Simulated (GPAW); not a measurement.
# Near-edge structure at the Mg K edge of Mg on a Li site in LiB

What would an atomic-resolution core-loss or X-ray measurement see at and around this defect? System: Mg on a Li site in LiB.

Main program and level: GPAW 26.7.0; X-ray absorption from dipole matrix elements to empty bands, plane-wave PAW LDA.

## Step 1: The starting structure

The cell holds 24 atoms: 12 B, 1 Mg and 11 Li. Cell: a = 6.945 Å, b = 6.945 Å, c = 7.376 Å, α = 118.1°, β = 118.1°, γ = 60.0°. It derives from LiB. Mg on a Li site, neutral, in a 24-site supercell of LiB.

## Step 2: Relaxation

The cell was built by hand, so its atoms are relaxed first: near-edge features follow bond lengths closely.

Contents of relax.py:

```python
import numpy as np
from ase import Atoms
from ase.parallel import parprint, paropen
from gpaw import GPAW, PW, FermiDirac, Mixer, MixerDif, setup_paths
from ase.optimize import BFGS

atoms = Atoms('B12MgLi11',
    cell=[[0, -6.94501075, 0],
     [6.01455574, -3.47250537, 0],
     [-2.00485191, 3.47250537, 6.19076044]],
    scaled_positions=[[0.125, 0.125, 0.375],
     [0.4583333, 0.4583333, 0.375],
     [0.2916667, 0.2916667, 0.875],
     [0.7916667, 0.7916667, 0.375],
     [0.625, 0.625, 0.875],
     [0.9583333, 0.9583333, 0.875],
     [0.0416667, 0.0416667, 0.125],
     [0.375, 0.375, 0.125],
     [0.2083333, 0.2083333, 0.625],
     [0.7083333, 0.7083333, 0.125],
     [0.5416667, 0.5416667, 0.625],
     [0.875, 0.875, 0.625],
     [0.7916667, 0.4583333, 0.375],
     [0.125, 0.7916667, 0.375],
     [0.9583333, 0.625, 0.875],
     [0.4583333, 0.125, 0.375],
     [0.2916667, 0.9583333, 0.875],
     [0.625, 0.2916667, 0.875],
     [0.7083333, 0.0416667, 0.125],
     [0.0416667, 0.375, 0.125],
     [0.875, 0.2083333, 0.625],
     [0.375, 0.7083333, 0.125],
     [0.2083333, 0.5416667, 0.625],
     [0.5416667, 0.875, 0.625]],
    magmoms=[0.0, 0.0, 0.0, 0.0, 0.0, 0.0, 0.0, 0.0, 0.0, 0.0, 0.0, 0.0, 0.5, 0.0, 0.0, 0.0, 0.0, 0.0, 0.0, 0.0, 0.0, 0.0, 0.0, 0.0],
    pbc=True)
atoms.calc = GPAW(legacy_gpaw=True, mode=PW(450), xc='LDA', setups={},
    kpts={'size': (3, 3, 3), 'gamma': True}, occupations=FermiDirac(0.08),
    charge=0, mixer=MixerDif(0.05, 8, 50), maxiter=150,
    convergence={'density': 0.0001}, txt='relax.txt')
steps = []
opt = BFGS(atoms, logfile='-')
opt.attach(lambda: steps.append([atoms.get_potential_energy(), float(np.linalg.norm(atoms.get_forces(), axis=1).max())]))
done = opt.run(fmax=0.06, steps=35)
out = dict(done=bool(done), steps=steps, frac=atoms.get_scaled_positions().tolist())
import json
with paropen('out.json', 'w') as f:
    json.dump(out, f)
```

Command:

```
$ OMP_NUM_THREADS=1 mpirun -n 4 gpaw python relax.py
```

Numbers of over 12 decimals in the logs are rounded to 6 here.

The log of the run:

```text
Input parameters:
  convergence: {density: 0.0001}
  kpts: {gamma: True,
         size: (3, 3, 3)}
  maxiter: 150
  mixer: {backend: pulay,
          beta: 0.05,
          method: difference,
          nmaxold: 8,
          weight: 50}
  mode: {ecut: 450.000000,
         name: pw}
  occupations: {fixmagmom: False,
                name: fermi-dirac,
                width: 0.08}

Initialize ...

[... PAW data sets ...]

[...]
22 Li   -0.02027   -0.03147   -0.00942
 23 Li    0.03739   -0.00182   -0.00942
Step     Time          Energy          fmax
BFGS:    0 22:19:22     -116.857429        0.264016
BFGS:    1 22:19:45     -116.866534        0.253620
BFGS:    2 22:20:17     -116.919825        0.398140
BFGS:    3 22:20:49     -116.938324        0.341141
[...]
BFGS:   13 22:25:21     -116.964462        0.065707
BFGS:   14 22:25:47     -116.965128        0.038596
[key lines of the parts left out:]
Converged after 9 iterations.
Dipole moment: (0.646196, -1.578431, -0.499438) |e|*Ang
Free energy:   -116.965128
Fermi level: 3.83216
```

Wall time 7.4 min (4 MPI ranks of Arm Neoverse V2, shared host); peak memory 0.44 GiB.

In 14 steps the energy fell by 107 meV (energies extrapolated to zero smearing) and the largest force to 0.039 eV/Å. Atom 22 (Li; the text counts from 1, the script from 0) is among those that moved most, by 0.11 Å.

## Step 3: Ground state of the crystal

A plain self-consistent run shows whether there is a gap and which moments survive; both decide the set-up of the core-hole run.

Contents of scf.py:

```python
import numpy as np
from ase import Atoms
from ase.parallel import parprint, paropen
from gpaw import GPAW, PW, FermiDirac, Mixer, MixerDif, setup_paths
from gpaw.test import gen
setup_paths.insert(0, '.')
gen('Mg', name='nch1s', xcname='LDA', corehole=(1, 0, 0), write_xml=True)
from gpaw.mpi import world
world.barrier()

atoms = Atoms('B12MgLi11',
    cell=[[0, -6.94501075, 0],
     [6.01455574, -3.47250537, 0],
     [-2.00485191, 3.47250537, 6.19076044]],
    scaled_positions=[[0.1255091, 0.1244909, 0.375],
     [0.4578243, 0.4583333, 0.375],
     [0.2916666, 0.2934802, 0.875],
     [0.7916667, 0.7921757, 0.375],
     [0.6268135, 0.6231865, 0.875],
     [0.9565198, 0.9583334, 0.875],
     [0.0327764, 0.0501146, 0.1248815],
     [0.3834479, 0.3753239, 0.1248815],
     [0.1998854, 0.2172236, 0.6251184],
     [0.7086572, 0.6994431, 0.1248815],
     [0.5505569, 0.5413428, 0.6251185],
     [0.8746761, 0.8665521, 0.6251185],
     [0.7916666, 0.4583334, 0.375],
     [0.1256761, 0.7923427, 0.3770282],
     [0.957361, 0.6240277, 0.872083],
     [0.4576573, 0.1243239, 0.3729718],
     [0.2916666, 0.9583333, 0.875],
     [0.6259723, 0.292639, 0.877917],
     [0.7046415, 0.0262375, 0.1142927],
     [0.0500804, 0.3713082, 0.1142927],
     [0.8786918, 0.1999196, 0.6357073],
     [0.3595708, 0.7167471, 0.1142927],
     [0.2237625, 0.5453585, 0.6357073],
     [0.533253, 0.8904292, 0.6357073]],
    magmoms=[0.0, 0.0, 0.0, 0.0, 0.0, 0.0, 0.0, 0.0, 0.0, 0.0, 0.0, 0.0, 0.5, 0.0, 0.0, 0.0, 0.0, 0.0, 0.0, 0.0, 0.0, 0.0, 0.0, 0.0],
    pbc=True)
atoms.calc = calc = GPAW(legacy_gpaw=True, mode=PW(450), xc='LDA', setups={12: 'nch1s'},
    kpts={'size': (3, 3, 3), 'gamma': True}, occupations=FermiDirac(0.05),
    charge=0, mixer=MixerDif(0.05, 8, 50), maxiter=150,
    convergence={'density': 0.0001}, txt='scf.txt')
energy = atoms.get_potential_energy() + calc.get_reference_energy()
ef = calc.get_fermi_level()
out = dict(energy=energy, fermi=ef, forces=atoms.get_forces().tolist(), magmoms=atoms.get_magnetic_moments().tolist())
parprint(f'all-electron energy {energy:.4f} eV, Fermi level {ef:.4f} eV')
ev = np.array([[calc.get_eigenvalues(k, s) for k in range(len(calc.get_ibz_k_points()))] for s in range(calc.get_number_of_spins())])
out['homo'], out['lumo'], out['counts'] = ev[ev < ef].max(), ev[ev > ef].min(), sorted(set((ev < ef).sum((0, 2)).tolist()))
out['filled'] = (ev[:, 0] < ef).sum(1).tolist()
import json
with paropen('out.json', 'w') as f:
    json.dump(out, f)
```

Command:

```
$ OMP_NUM_THREADS=1 mpirun -n 4 gpaw python scf.py
```

The log of the run:

```text
Input parameters:
  convergence: {density: 0.0001}
  kpts: {gamma: True,
         size: (3, 3, 3)}
  maxiter: 150
  mixer: {backend: pulay,
          beta: 0.05,
          method: difference,
          nmaxold: 8,
          weight: 50}
  mode: {ecut: 450.000000,
         name: pw}
  occupations: {fixmagmom: False,
                name: fermi-dirac,
                width: 0.05}
  setups: {12: nch1s}

Initialize ...

[... PAW data sets ...]

Reference energy: -15574.298177  # eV

Spin-polarized calculation.
Initial magnetic moment: 0.500000

[... convergence settings ...]
Symmetries present (total): 1
  [... symmetry matrices ...]

27 k-points: 3 x 3 x 3 Monkhorst-Pack grid
14 k-points in the irreducible part of the Brillouin zone
       k-points in crystal coordinates                weights
   0:     0.00000000    0.00000000    0.00000000          1/27
   1:     0.00000000    0.00000000    0.33333333          2/27
   2:     0.00000000    0.33333333   -0.33333333          2/27
   3:     0.00000000    0.33333333    0.00000000          2/27
   4:     0.00000000    0.33333333    0.33333333          2/27
   5:     0.33333333   -0.33333333   -0.33333333          2/27
   6:     0.33333333   -0.33333333    0.00000000          2/27
   7:     0.33333333   -0.33333333    0.33333333          2/27
   8:     0.33333333    0.00000000   -0.33333333          2/27
   9:     0.33333333    0.00000000    0.00000000          2/27
          ...
  13:     0.33333333    0.33333333    0.33333333          2/27

Wave functions: Plane wave expansion
  Cutoff energy: 450.000 eV
  Number of coefficients (min, max): 5584, 5618
  Pulay-stress correction: 0.000000 eV/Ang^3 (de/decut=0.000000)
  Using FFTW library
  Wavefunction extrapolation:
    Improved wavefunction reuse through dual PAW basis

Occupation numbers: Fermi-Dirac:
  width: 0.0500  # eV

Eigensolver
   Davidson(niter=2)

Densities:
  Coarse grid: 35*35*40 grid
  Fine grid: 70*70*80 grid
  Total Charge: 0.000000

Density mixing:
  Method: difference
  Backend: pulay
  Linear mixing parameter: 0.05
  old densities: 8
  Width of damping distribution: 1.1
  Damping of long wavelength oscillations: 50

[... Hamiltonian set-up ...]
Number of atoms: 24
Number of atomic orbitals: 100
Number of bands in calculation: 39
Number of valence electrons: 57
Bands to converge: occupied

... initialized

Initializing position-dependent things.

Density initialized from atomic densities
Creating initial wave functions:
  39 bands from LCAO basis set

            B
          Li        Li
            B B Li

            BLi  B
         Lii       Lii
            B B  B
             Mg Li
              B  B
         Li        Li
                 B

Atomic positions and initial magnetic moments

Positions:
   0 B     -0.003062   -0.001768    2.321535    ( 0.0000,  0.0000,  0.0000)
   1 B      2.004852   -3.468970    2.321535    ( 0.0000,  0.0000,  0.0000)
   2 B      0.010908   -0.006297    5.416915    ( 0.0000,  0.0000,  0.0000)
   3 B      4.012765   -6.946779    2.321535    ( 0.0000,  0.0000,  0.0000)
   4 B      1.993945   -3.478803    5.416915    ( 0.0000,  0.0000,  0.0000)
   5 B      4.009704   -6.932416    5.416915    ( 0.0000,  0.0000,  0.0000)
   6 B      0.051048    0.031996    0.773111    ( 0.0000,  0.0000,  0.0000)
[...]
21 Li     4.081775   -4.589249    0.707559    ( 0.0000,  0.0000,  0.0000)
  22 Li     2.005590   -1.240296    3.935512    ( 0.0000,  0.0000,  0.0000)
  23 Li     4.081037   -4.587971    3.935512    ( 0.0000,  0.0000,  0.0000)

Unit cell:
           periodic     x           y           z      points  spacing
  1. axis:    yes    0.000000   -6.945011    0.000000    35     0.1635
  2. axis:    yes    6.014556   -3.472505    0.000000    35     0.1635
  3. axis:    yes   -2.004852    3.472505    6.190760    40     0.1548

[...]
iter:  13  -116.922126c  -5.18  -2.98    -0.0000
iter:  14  -116.922033c  -5.23  -3.27    -0.0000
iter:  15  -116.922031c  -6.40  -3.70    -0.0000
iter:  16  -116.922021c  -6.83  -4.11c   -0.0000
iter:  17  -116.922024c  -7.48c -4.41c   -0.0000

Converged after 17 iterations.

Dipole moment: (0.646473, -1.577321, -0.498989) |e|*Ang

Total magnetic moment: (0.000000, 0.000000, -0.000000)
Local magnetic moments:
   0 B  ( 0.000000,  0.000000,  0.000000)
   1 B  ( 0.000000,  0.000000,  0.000000)
   2 B  ( 0.000000,  0.000000, -0.000000)
   3 B  ( 0.000000,  0.000000,  0.000000)
   4 B  ( 0.000000,  0.000000, -0.000000)
   5 B  ( 0.000000,  0.000000, -0.000000)
   6 B  ( 0.000000,  0.000000,  0.000000)
   7 B  ( 0.000000,  0.000000,  0.000000)
   8 B  ( 0.000000,  0.000000,  0.000000)
   9 B  ( 0.000000,  0.000000,  0.000000)
  10 B  ( 0.000000,  0.000000,  0.000000)
  11 B  ( 0.000000,  0.000000,  0.000000)
  12 Mg ( 0.000000,  0.000000, -0.000000)
  13 Li ( 0.000000,  0.000000,  0.000000)
  14 Li ( 0.000000,  0.000000,  0.000000)
  15 Li ( 0.000000,  0.000000,  0.000000)
  16 Li ( 0.000000,  0.000000,  0.000000)
  17 Li ( 0.000000,  0.000000,  0.000000)
  18 Li ( 0.000000,  0.000000,  0.000000)
  19 Li ( 0.000000,  0.000000,  0.000000)
  20 Li ( 0.000000,  0.000000,  0.000000)
  21 Li ( 0.000000,  0.000000,  0.000000)
  22 Li ( 0.000000,  0.000000,  0.000000)
  23 Li ( 0.000000,  0.000000,  0.000000)

Energy contributions relative to reference atoms: (reference = -15574.298177)

Kinetic:       +113.686219
Potential:      -93.734411
External:        +0.000000
XC:            -136.626250
Entropy (-ST):   -0.036976
Local:           -0.229094
SIC:             +0.000000
--------------------------
Free energy:   -116.940513
Extrapolated:  -116.922024

Spin contamination: 0.000000 electrons
Showing only first 2 kpts
                      Up                     Down
 Kpt  Band  Eigenvalues  Occupancy  Eigenvalues  Occupancy
  0    26      4.96973    0.00000      4.96973    0.00000
  0    27      4.96973    0.00000      4.96973    0.00000
  0    28      5.01444    0.00000      5.01444    0.00000
  0    29      5.01444    0.00000      5.01444    0.00000

  1    26      2.97035    1.00000      2.97035    1.00000
  1    27      2.97242    1.00000      2.97242    1.00000
  1    28      3.46262    0.99915      3.46262    0.99915
  1    29      3.59718    0.98761      3.59718    0.98761

Fermi level: 3.81609

No gap
No difference between direct/indirect transitions

Forces in eV/Ang:
  0 B    -0.00705   -0.00407   -0.00001
  1 B     0.00000    0.00815    0.00000
  2 B     0.00396   -0.00229   -0.00001
  3 B     0.00706   -0.00407    0.00000
  4 B    -0.00396   -0.00229    0.00000
  5 B    -0.00000    0.00457    0.00000
  6 B    -0.03275   -0.02003   -0.00636
[...]
21 Li    0.01755    0.03327    0.00889
 22 Li   -0.02004   -0.03184   -0.00889
 23 Li    0.03759   -0.00143   -0.00889
Scalar-relativistic atomic LDA calculation for Mg (Magnesium, Z=12)
Core hole in 1s state (1s occupation: 2.0)
450 radial gridpoints.
|------------------------------------------------|
|------------------------------------------------|
[... the atom generator's iteration count ...]

Energy contributions:
-------------------------
Kinetic:     +199.421891
XC:           -15.478236
Potential:   -383.390681
-------------------------
Total:       -199.447026

state      eigenvalue         ekin         rmax
-----------------------------------------------
1s^2.0 :   -46.058148    66.987568        0.085
2s^2.0 :    -2.913890     8.631240        0.548
2p^6.0 :    -1.717103     7.802539        0.477
3s^2.0 :    -0.175717     0.684522        2.514
3p^0.0 :    -0.050476     0.349037        3.500
-----------------------------------------------
(units: Bohr and Hartree)

Generating PAW setup
Kinetic energy of the core from tauc = 134.219440
Cutoffs:
rc(s)=2.060
rc(p)=2.050
rc(d)=1.960
rc(vbar)=2.000
rc(comp)=1.950
rc(nct)=2.060

Kinetic energy of the core states: 133.975135
Charge: 0.0
Core electrons: 2.0
Valence electrons: 10.0
Pseudo-core charge: 0.000000
Shape function alpha=2.630
Pseudo-electron charge 2.915379
state    eigenvalue         norm
--------------------------------
2s(2) :    -2.913890     0.147237
3s(2) :    -0.175717     1.006311
2p(6) :    -1.717103     0.101380
3p(0) :    -0.050476     0.993759
*d    :     0.000000
--------------------------------

Diagonalizing with gridspacing h=0.050

state   all-electron     PAW
-------------------------------
2s:      -2.913890    -2.914469
2p:      -1.717103    -1.717995
*d:                    0.032132
*f:                    0.068122
-------------------------------
all-electron energy -15691.2202 eV, Fermi level 3.8161 eV
```

It took 56 s on 4 MPI ranks; peak memory 0.42 GiB.

The mesh shows no gap, so the system is treated as a metal and the core electron is put at the Fermi level (neutral cell).

## Step 4: Cell without a hole, the energy reference

The photon energy needs a difference of total energies, so the cell and mesh of the coming hole run are first run without a hole.

Edit scf.py of step 3 so:

```diff
@@ -41,3 +41,3 @@
 atoms.calc = calc = GPAW(legacy_gpaw=True, mode=PW(450), xc='LDA', setups={12: 'nch1s'},
-    kpts={'size': (3, 3, 3), 'gamma': True}, occupations=FermiDirac(0.05),
+    kpts={'size': (3, 3, 3), 'gamma': True}, occupations=FermiDirac(0.1),
     charge=0, mixer=MixerDif(0.05, 8, 50), maxiter=150,
```

The log of the run:

```text
Input parameters:
  convergence: {density: 0.0001}
  kpts: {gamma: True,
         size: (3, 3, 3)}
  maxiter: 150
  mixer: {backend: pulay,
          beta: 0.05,
          method: difference,
          nmaxold: 8,
          weight: 50}
  mode: {ecut: 450.000000,
         name: pw}
  occupations: {fixmagmom: False,
                name: fermi-dirac,
                width: 0.1}
  setups: {12: nch1s}

Initialize ...

[...]
2s(2) :    -2.913890     0.147237
3s(2) :    -0.175717     1.006311
2p(6) :    -1.717103     0.101380
3p(0) :    -0.050476     0.993759
*d    :     0.000000
--------------------------------

Diagonalizing with gridspacing h=0.050

state   all-electron     PAW
-------------------------------
2s:      -2.913890    -2.914469
2p:      -1.717103    -1.717995
*d:                    0.032132
*f:                    0.068122
-------------------------------
all-electron energy -15691.2311 eV, Fermi level 3.8422 eV
[key lines of the parts left out:]
Converged after 18 iterations.
Dipole moment: (0.646348, -1.578612, -0.500276) |e|*Ang
Free energy:   -116.984354
Fermi level: 3.84216
```

Wall time 59 s (4 MPI ranks); peak memory 0.42 GiB; 3.9 min of CPU time.

Reference energy: -15691.231 eV with the cores included.

[end of part 1 of 3]

[Banner, clock and machine lines of the logs are left out without a mark of their own.]

[Logs are printed without paths, hosts, clocks, repeated set-up lines and the standing remarks that a program may print on its own settings, such as how far it seeks lower states.]

[Hosts, paths, dates, database ids (printed as entryN), source tags and the programs' standing remarks are cut or masked in the printed files.]

[Lists of maxima count a maximum above −3 eV only where it reaches 4 % of the highest in the window and stands out from its surroundings by 2 % of it (1.5 % where it reaches 55 %); shoulders and weaker maxima are passed over, and of the rest the first, up to two pre-edge ones and the few strongest are named.]
